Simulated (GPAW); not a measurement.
Consider ZnCdSe2 (P3m1).

```xyz
4
Lattice="4.2250 0.0000 0.0000 -2.1125 3.6589 0.0000 0.0000 0.0000 6.9253" Properties=species:S:1:pos:R:3 pbc="T T T"
Cd    2.1125    1.2196    3.4428
Se    0.0000    0.0000    4.4474
Se    2.1125    1.2196    0.7517
Zn    0.0000    0.0000    0.0009
```

Absorber: atom 3, with 3 Zn at 2.55 Å and 1 Cd at 2.69 Å (distorted tetrahedral, site symmetry 3m). Method: GPAW, LDA, full core hole (charged cell), 12-atom cell with 7.3 Å between holes, 3×3×3 k points, dipole transitions, Gaussian full width 2.33 eV up to 4 eV, rising linearly to 3.5 eV at 25 eV.

Q: Where do the maxima of the Se K edge fall?

Main maxima up to 30 eV above the zero (height): 3.4 eV (1.45), 6.4 eV (1.50), 17.2 eV (1.02) and 24.0 eV (0.97). A K edge sees empty p states on the absorber. 

The Se K spectrum (energy from the lowest empty level; intensity scaled to a mean of 1 over the first 20 eV; polarised curves are means over the symmetry-equivalent atoms):

```tsv
E (eV)	isotropic	ε ⊥ c	ε ∥ c
-2.0	0.00	0.00	0.00
-1.5	0.00	0.00	0.00
-1.0	0.01	0.01	0.01
-0.5	0.02	0.02	0.02
0.0	0.07	0.07	0.07
0.5	0.18	0.19	0.17
1.0	0.39	0.40	0.36
1.5	0.68	0.69	0.66
2.0	1.00	1.00	1.01
2.5	1.27	1.25	1.30
3.0	1.42	1.40	1.45
3.5	1.45	1.46	1.43
4.0	1.43	1.48	1.32
4.5	1.42	1.51	1.23
5.0	1.43	1.54	1.21
5.5	1.46	1.56	1.26
6.0	1.49	1.55	1.36
6.5	1.49	1.51	1.46
7.0	1.45	1.43	1.48
7.5	1.34	1.32	1.38
8.0	1.20	1.20	1.20
8.5	1.06	1.08	1.02
9.0	0.94	0.97	0.89
9.5	0.85	0.86	0.83
10.0	0.77	0.76	0.80
10.5	0.71	0.67	0.78
11.0	0.68	0.63	0.77
11.5	0.68	0.64	0.77
12.0	0.72	0.69	0.78
12.5	0.77	0.75	0.80
13.0	0.82	0.82	0.81
13.5	0.85	0.88	0.79
14.0	0.87	0.93	0.76
14.5	0.89	0.97	0.74
15.0	0.91	1.00	0.75
15.5	0.94	1.02	0.79
16.0	0.98	1.03	0.86
16.5	1.00	1.04	0.93
17.0	1.02	1.04	0.99
17.5	1.02	1.02	1.01
18.0	0.99	0.99	1.00
18.5	0.96	0.95	0.96
19.0	0.91	0.91	0.91
19.5	0.88	0.89	0.86
20.0	0.86	0.88	0.82
20.5	0.85	0.88	0.81
21.0	0.86	0.88	0.83
21.5	0.88	0.89	0.87
22.0	0.90	0.90	0.92
22.5	0.93	0.91	0.97
23.0	0.95	0.93	1.00
23.5	0.97	0.94	1.02
24.0	0.97	0.95	1.03
24.5	0.97	0.95	1.02
25.0	0.96	0.93	1.00
25.5	0.94	0.91	0.99
26.0	0.92	0.88	0.99
26.5	0.91	0.86	1.01
27.0	0.91	0.85	1.04
27.5	0.93	0.85	1.08
28.0	0.95	0.87	1.13
28.5	0.99	0.90	1.17
29.0	1.01	0.93	1.18
29.5	1.03	0.96	1.18
30.0	1.04	0.98	1.14
30.5	1.03	1.01	1.09
31.0	1.03	1.03	1.03
31.5	1.02	1.04	0.98
32.0	1.01	1.04	0.95
```

The script folds with a Gaussian, whereas the core hole's own line is a Lorentzian, so the onset is too steep and the first peak too high. The crystal has 2 inequivalent Se sites and not all are shown here, while a measurement adds them all. The mesh is coarse (0.35 Å⁻¹ between points), so small maxima may be mesh ripples. The structure is a computed Materials Project entry and may be a hypothetical form.

Run times and hardware (GPAW, LDA, ZnCdSe2, cutoff 430 eV), all on 4 MPI ranks of Intel Xeon Platinum 8488C (Sapphire Rapids), shared host:

| run | atoms | k-mesh | spectrum's k-mesh | empty bands | core hole | wall time |
| --- | --- | --- | --- | --- | --- | --- |
| SCF | 4 | 7×7×4 | – | – | – | 13 s |
| core-level spectrum | 12 | 3×3×3 | 3×3×3 | 193 | FCH | 2.3 min |

[Banner, clock and machine lines of the logs are left out without a mark of their own.]

[Logs are printed without paths, hosts, clocks, repeated set-up lines and the standing remarks that a program may print on its own settings, such as how far it seeks lower states.]

[Hosts, paths, dates, database ids (printed as entryN), source tags and the programs' standing remarks are cut or masked in the printed files.]

[Lists of maxima count a maximum above −3 eV only where it reaches 4 % of the highest in the window and stands out from its surroundings by 2 % of it (1.5 % where it reaches 55 %); shoulders and weaker maxima are passed over, and of the rest the first, up to two pre-edge ones and the few strongest are named.]
